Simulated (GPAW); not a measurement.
**Magnetic state of Cr2HgS4 from several starts**

A self-consistent run ends on one state, which hangs on the start. Several orders of Cr2HgS4 are started in GPAW and their energies compared.

Main program and level: GPAW 26.7.0; PBE with U = 3.5 eV on Cr d; plane waves with GPAW's PAW setups, scalar-relativistic.

## 1. Starting point

It takes space group Fd-3m (No. 227, cubic). The conventional cell has a = 10.300 Å, b = 10.300 Å, c = 10.300 Å, α = 90.00°, β = 90.00°, γ = 90.00°. Cr has 6 S at 2.42 Å nearest. Nearest to Hg lie 4 S at 2.51 Å. S has 3 Cr at 2.42 Å and 1 Hg at 2.51 Å nearest. Farther neighbours and most contacts between anions are not listed.

The cell comes from a database of computed structures and need not be the stable phase.

## 2. Start 1: ferro ++++

The parallel start comes first: it fits the smallest cell, keeps the most symmetry and shows whether parallel moments form. A Hubbard U of customary size acts on the open shell; it was not fitted to this crystal.

Input file order1.py:

```python
import json
import numpy as np
from ase import Atoms
from ase.parallel import paropen, parprint
from gpaw import GPAW

atoms = Atoms(['Cr', 'Cr', 'Cr', 'Cr', 'Hg', 'Hg', 'S', 'S', 'S', 'S', 'S', 'S', 'S', 'S'],
    cell=[[0.0, 5.15024556, 5.15024556],
         [5.15024556, 0.0, 5.15024556],
         [5.15024556, 5.15024556, 0.0]],
    scaled_positions=[[0.125, 0.125, 0.125],
         [0.625, 0.125, 0.125],
         [0.125, 0.125, 0.625],
         [0.125, 0.625, 0.125],
         [0.5, 0.5, 0.5],
         [0.75, 0.75, 0.75],
         [0.89092551, 0.32722347, 0.89092551],
         [0.35907449, 0.35907449, 0.92277653],
         [0.35907449, 0.35907449, 0.35907449],
         [0.92277653, 0.35907449, 0.35907449],
         [0.89092551, 0.89092551, 0.89092551],
         [0.32722347, 0.89092551, 0.89092551],
         [0.35907449, 0.92277653, 0.35907449],
         [0.89092551, 0.89092551, 0.32722347]],
    pbc=True,
    magmoms=[3.0, 3.0, 3.0, 3.0, 0.0, 0.0, 0.0, 0.0, 0.0, 0.0, 0.0, 0.0, 0.0, 0.0])
atoms.calc = GPAW(mode={'name': 'pw', 'ecut': 550},
    xc='PBE',
    kpts={'size': (6, 6, 6), 'gamma': True},
    occupations={'name': 'fermi-dirac', 'width': 0.1},
    convergence={'density': 1e-05, 'energy': 1e-05},
    maxiter=200,
    setups={'Cr': ':d,3.5'},
    txt='order1.txt')
e = atoms.get_potential_energy(force_consistent=True)
res = {'free_energy': e, 'energy_sigma0': atoms.get_potential_energy(), 'fermi_energy': atoms.calc.get_fermi_level()}
res['moments'] = atoms.get_magnetic_moments().tolist()
res['total'] = atoms.get_magnetic_moment()
parprint('site moments (muB):', np.round(res['moments'], 3))
parprint(f"total moment: {res['total']:.3f} muB")
parprint(f'free energy: {e:.6f} eV')
atoms.calc.write('order1.gpw')
with paropen('results.json', 'w') as f:
    json.dump(res, f)
```

Started as:

```
> OMP_NUM_THREADS=1 mpirun -n 4 gpaw python order1.py > order1.log
```

Numbers of over 12 decimals in the logs are rounded to 6 here.

The program printed:

```text
site moments (muB): [ 3.062e+00  3.062e+00  3.062e+00  3.062e+00 -3.000e-03 -3.000e-03
 -1.160e-01 -1.160e-01 -1.160e-01 -1.160e-01 -1.160e-01 -1.160e-01
 -1.160e-01 -1.160e-01]
total moment: 11.997 muB
free energy: -75.853939 eV

--- order1.txt ---
Input parameters:
  mode=PW(ecut=550),
  convergence={'density': 1e-05, 'energy': 1e-05},
  kpts=MonkhorstPack(size=(6, 6, 6), gamma=True),
  maxiter=200,
  occupations=Occupations(name='fermi-dirac', width=0.1),
  setups={'Cr': ':d,3.5'},
  xc=XC(name='PBE')

Diagonalizing LCAO Hamiltonian
Converting LCAO to pw mode

                               S
                      S
                           Hg
                        S
                S
                             S
                     S
                   Hg
                       S

         Cr   S
             Cr

               Cr
       Cr

Atoms  # Å, Bohr magnetons
|    | symbol |        x |        y |        z |    initial magnetic moments |
|----|--------|----------|----------|----------|-----------------------------|
|  0 |     Cr | 1.287561 | 1.287561 | 1.287561 | ( 0.0000,  0.0000,  3.0000) |
|  1 |     Cr | 1.287561 | 3.862684 | 3.862684 | ( 0.0000,  0.0000,  3.0000) |
|  2 |     Cr | 3.862684 | 3.862684 | 1.287561 | ( 0.0000,  0.0000,  3.0000) |
|  3 |     Cr | 3.862684 | 1.287561 | 3.862684 | ( 0.0000,  0.0000,  3.0000) |
|  4 |     Hg | 5.150246 | 5.150246 | 5.150246 | ( 0.0000,  0.0000,  0.0000) |
|  5 |     Hg | 7.725368 | 7.725368 | 7.725368 | ( 0.0000,  0.0000,  0.0000) |
|  6 |      S | 6.273766 | 9.176970 | 6.273766 | ( 0.0000,  0.0000,  0.0000) |
|  7 |      S | 6.601848 | 6.601848 | 3.698644 | ( 0.0000,  0.0000,  0.0000) |
|  8 |      S | 3.698644 | 3.698644 | 3.698644 | ( 0.0000,  0.0000,  0.0000) |
|  9 |      S | 3.698644 | 6.601848 | 6.601848 | ( 0.0000,  0.0000,  0.0000) |
| 10 |      S | 9.176970 | 9.176970 | 9.176970 | ( 0.0000,  0.0000,  0.0000) |
| 11 |      S | 9.176970 | 6.273766 | 6.273766 | ( 0.0000,  0.0000,  0.0000) |
| 12 |      S | 6.601848 | 3.698644 | 6.601848 | ( 0.0000,  0.0000,  0.0000) |
| 13 |      S | 6.273766 | 6.273766 | 9.176970 | ( 0.0000,  0.0000,  0.0000) |

Unit cell  # Å
| periodic |        x |        y |        z |  lengths |    angles |
|----------|----------|----------|----------|----------|-----------|
|      yes | 0.000000 | 5.150246 | 5.150246 | 7.283547 | 60.000000 |
|      yes | 5.150246 | 0.000000 | 5.150246 | 7.283547 | 60.000000 |
|      yes | 5.150246 | 5.150246 | 0.000000 | 7.283547 | 60.000000 |

Number of symmetries: 24

BZ-sampling:
  Number of BZ points: 216
  Number of IBZ points: 16

  Monkhorst-Pack size: [6, 6, 6]
  Monkhorst-Pack shift: [0.083333, 0.083333, 0.083333]

K-points  # in reciprocal-cell coordinates
|     |                                coordinates |     weight |
|-----|--------------------------------------------|------------|
|   0 | (  0.00000000,   0.00000000,   0.00000000) | 0.00462963 |
|   1 | (  0.16666667,   0.16666667,   0.00000000) | 0.02777778 |
|   2 | (  0.16666667,   0.16666667,   0.16666667) | 0.03703704 |
|   3 | (  0.33333333,   0.16666667,   0.16666667) | 0.05555556 |
|   4 | (  0.33333333,   0.33333333,  -0.33333333) | 0.05555556 |
|   5 | (  0.33333333,   0.33333333,   0.00000000) | 0.02777778 |
|   6 | (  0.33333333,   0.33333333,   0.16666667) | 0.11111111 |
|   7 | (  0.33333333,   0.33333333,   0.33333333) | 0.03703704 |
|   8 | (  0.50000000,   0.33333333,  -0.33333333) | 0.11111111 |
|   9 | (  0.50000000,   0.33333333,  -0.16666667) | 0.05555556 |
| ... |                                            |            |
|  15 | (  0.50000000,   0.50000000,   0.50000000) | 0.01851852 |

Plane wave coefficients: 8030
Cutoff: 550.0 eV

Spin-components: 2 (collinear spins)
Bands:           76
Projectors:      76
Spin-degeneracy: 1
Datatype:        complex128

Parallelization:
  kpt:    4
  domain: 1
  band:   1

Density:
  Valence electrons: 108.0
  Components: 2
  Grid points: [40 40 40]
  Charge: 0.0  # |e|

Potential:
  Grid points: [40 40 40]

species:
  Cr:
    name:    Chromium
    Z:       24.0
    valence: 6
    core:    18
    charge:  0.0  # [|e|]
    Hubbard: {U: 3.5,  # eV
              l: 2,
              scale: True}
    compensation charges:
      type: gauss
      rc: 0.35  # [Å]
      lmax: 2
    cutoffs:
      filter: 2.14  # [Å]
      core: 3.04  # [Å]
    projectors
    | kind |    occ | energy [eV] | rcut [Å] |
    |------|--------|-------------|----------|
    |   4s |  1.000 |      -4.007 |    1.164 |
    |   4p |  0.000 |      -0.989 |    1.217 |
    |   3d |  5.000 |      -2.913 |    1.111 |
    |    s |        |      23.205 |    1.164 |
    |    p |        |      26.223 |    1.217 |
    |    d |        |      24.299 |    1.111 |

    Using partial waves for Cr as LCAO basis

  Hg:
    name:    Mercury
    Z:       80.0
    valence: 18
    core:    62
    charge:  0.0  # [|e|]
    compensation charges:
      type: gauss
      rc: 0.41  # [Å]
      lmax: 2
    cutoffs:
      filter: 2.17  # [Å]
      core: 2.06  # [Å]
    projectors
    | kind |    occ | energy [eV] | rcut [Å] |
    |------|--------|-------------|----------|
    |   6s |  2.000 |      -6.783 |    1.307 |
    |   5p |  6.000 |     -66.572 |    1.291 |
    |   6p |  0.000 |      -1.056 |    1.291 |
    |   5d | 10.000 |      -9.891 |    1.302 |
    |    s |        |      20.429 |    1.307 |
    |    d |        |      17.320 |    1.302 |

    Using partial waves for Hg as LCAO basis

  S:
    name:    Sulfur
    Z:       16.0
    valence: 6
    core:    10
    charge:  0.0  # [|e|]
    compensation charges:
      type: gauss
      rc: 0.24  # [Å]
      lmax: 2
    cutoffs:
      filter: 1.77  # [Å]
      core: 1.66  # [Å]
    projectors
    | kind |    occ | energy [eV] | rcut [Å] |
    |------|--------|-------------|----------|
    |   3s |  2.000 |     -17.254 |    0.974 |
    |   3p |  4.000 |      -7.008 |    0.979 |
    |    s |        |       9.957 |    0.974 |
    |    p |        |      20.203 |    0.979 |
    |    d |        |       0.000 |    0.900 |

    Using partial waves for S as LCAO basis

Reference energy: -1267502.026434  # eV

eigensolver:
  PPCG
  Converge bands: occupied
  niter=2

density mixing:
  MSR1-Mixer
  Pratt-step length: 0.05
  Maximum mixing coefficient: 0.75
  Old densities: 10
  SVD Regularization: 0.005
  Good broyden scale: 1.0
  Trust region scale: 1.0
  Backstep threshold: 4.0
  History deletion threshold: 6.0
  Fourier metric: weight=20.0, sigma=0.015

occupation numbers:
  Fermi-Dirac:
    width: 0.1000  # eV

poisson solver:
  ecut: 4400.0  # eV

xc functional:
  name: PBE with 2 nearest neighbor stencil

convergence criteria:
- Maximum integral of absolute [dens]ity change: 1e-05 electrons / valence electron
- Maximum [total energy] change in last 3 cyles: 1e-05 eV / valence electron
- Maximum integral of absolute [eigenst]ate change: 4e-08 eV^2 / valence electron
maximum number of iterations: 200

SCF iterations
|iter     |      energy | eigst |  dens |  magmom |
|---------|-------------|-------|-------|---------|
|iter:   1|  -74.778193 | +0.35 |       | +11.9317|
|iter:   2|  -72.733121 | -0.96 | -0.77 | +11.9543|
|iter:   3|  -72.635331 | -0.78 | -0.84 | +11.9227|
|iter:   4|  -74.917460 | -1.43 | -1.08 | +11.9575|
|iter:   5|  -75.784363 | -1.71 | -1.43 | +11.9946|
|iter:   6|  -75.835745 | -2.60 | -2.11 | +12.0077|
|iter:   7|  -75.846431 | -3.31 | -2.53 | +12.0064|
|iter:   8|  -75.850663 | -3.76 | -2.60 | +12.0026|
|iter:   9|  -75.852233 | -4.17 | -2.93 | +11.9981|
|iter:  10|  -75.852664 | -4.55 | -3.20 | +11.9965|
|iter:  11|  -75.852695c| -5.11 | -3.90 | +11.9967|
|iter:  12|  -75.852702c| -5.63 | -4.17 | +11.9969|
|iter:  13|  -75.852705c| -6.04 | -4.52 | +11.9969|
|iter:  14|  -75.852707c| -6.44 | -4.60 | +11.9969|
|iter:  15|  -75.852707c| -6.84 | -5.14c| +11.9969|
|iter:  16|  -75.852708c| -7.23 | -5.32c| +11.9969|
|iter:  17|  -75.852708c| -7.54c| -5.72c| +11.9969|

Converged in 17 steps
Energy contributions relative to reference atoms: (reference = -1267502.026434)

Energy contributions:
  Kinetic:          99.499654
  Coulomb:        -101.586832
  Zero:             -3.452034
  External:          0.000000
  Xc:              -70.312263
  Entropy:          -0.002462
  Spinorbit:         0.000000
  ----------------------------
  Free energy:     -75.853939
  Extrapolated:    -75.852708

dipole moment: (21.306543, 21.306543, 21.306543)  # |e|*Ang

Total magnetic moment: (0.000000, 0.000000, 11.996896)

Local magnetic moments
|        x |        y |         z |
|----------|----------|-----------|
| 0.000000 | 0.000000 |  3.062159 |  # Cr   0
| 0.000000 | 0.000000 |  3.062159 |  # Cr   1
| 0.000000 | 0.000000 |  3.062159 |  # Cr   2
| 0.000000 | 0.000000 |  3.062159 |  # Cr   3
| 0.000000 | 0.000000 | -0.002780 |  # Hg   4
| 0.000000 | 0.000000 | -0.002780 |  # Hg   5
| 0.000000 | 0.000000 | -0.116008 |  # S    6
| 0.000000 | 0.000000 | -0.116008 |  # S    7
| 0.000000 | 0.000000 | -0.116008 |  # S    8
| 0.000000 | 0.000000 | -0.116008 |  # S    9
| 0.000000 | 0.000000 | -0.116008 |  # S   10
| 0.000000 | 0.000000 | -0.116008 |  # S   11
| 0.000000 | 0.000000 | -0.116008 |  # S   12
| 0.000000 | 0.000000 | -0.116008 |  # S   13

Fermi level: 6.045
Eigenvalues  # (at kpt = [0.000, 0.000, 0.000])
| band index |      eig [eV] | occ [0-1] |      eig [eV] | occ [0-1] |
|------------|---------------|-----------|---------------|-----------|
|          0 |       -57.279 |     1.000 |       -57.289 |     1.000 |
|        ... |               |           |               |           |
|         46 |         2.961 |     1.000 |         5.488 |     0.996 |
|         47 |         2.961 |     1.000 |         5.488 |     0.996 |
|         48 |         3.311 |     1.000 |         6.095 |     0.378 |
|         49 |         3.311 |     1.000 |         7.336 |     0.000 |
|         50 |         3.311 |     1.000 |         7.891 |     0.000 |
|         51 |         3.938 |     1.000 |         7.891 |     0.000 |
|         52 |         3.938 |     1.000 |         8.780 |     0.000 |
|         53 |         3.938 |     1.000 |         8.780 |     0.000 |
|         54 |         3.986 |     1.000 |         8.780 |     0.000 |
|         55 |         3.986 |     1.000 |         9.397 |     0.000 |
|         56 |         3.986 |     1.000 |         9.497 |     0.000 |
|         57 |         5.631 |     0.984 |         9.497 |     0.000 |
|         58 |         5.631 |     0.984 |         9.497 |     0.000 |
|         59 |         5.631 |     0.984 |         9.605 |     0.000 |
|         60 |         7.346 |     0.000 |         9.605 |     0.000 |
|         61 |         7.731 |     0.000 |         9.605 |     0.000 |
|        ... |               |           |               |           |
|         75 |        10.944 |     0.000 |        11.137 |     0.000 |

Gap: 0.463 eV
Transition (v -> c):
  (s=0, k=0, n=59, [0.00, 0.00, 0.00]) -> (s=1, k=0, n=48, [0.00, 0.00, 0.00])
No difference between direct/indirect transitions
```

Wall time 2.7 min (4 MPI ranks of Arm Neoverse V2, shared host); peak memory 1.8 GiB.

Spin moment in the augmentation sphere by atom:

| atom | spin moment in the augmentation sphere (μB) |
| --- | --- |
| Cr1 | 3.06 |
| Cr2 | 3.06 |
| Cr3 | 3.06 |
| Cr4 | 3.06 |
| Hg5 | 0.00 |
| Hg6 | 0.00 |
| S7 | -0.12 |
| S8 | -0.12 |
| S9 | -0.12 |
| S10 | -0.12 |
| S11 | -0.12 |
| S12 | -0.12 |
| S13 | -0.12 |
| S14 | -0.12 |

This step gave:

| Quantity | Value |
| --- | --- |
| magnetization | 12.00 μB |
| final state | ferromagnetic |

After 17 cycles the largest moment stands at 3.06 μB.

(Continued in part 2 of 2.)

[Logs and program files are shortened in this print: banners, set-up blocks, solver, clock and traceback lines can be left out without a mark of their own.]

[Logs are printed without paths, hosts, clocks, repeated set-up lines and the standing remarks that a program may print on its own settings, such as how far it seeks lower states.]

[Hosts, paths, dates, database ids (printed as entryN), source tags and the programs' standing remarks are cut or masked in the printed files.]

[Where a cell is said to come from a database of computed structures, the database is the Materials Project.]
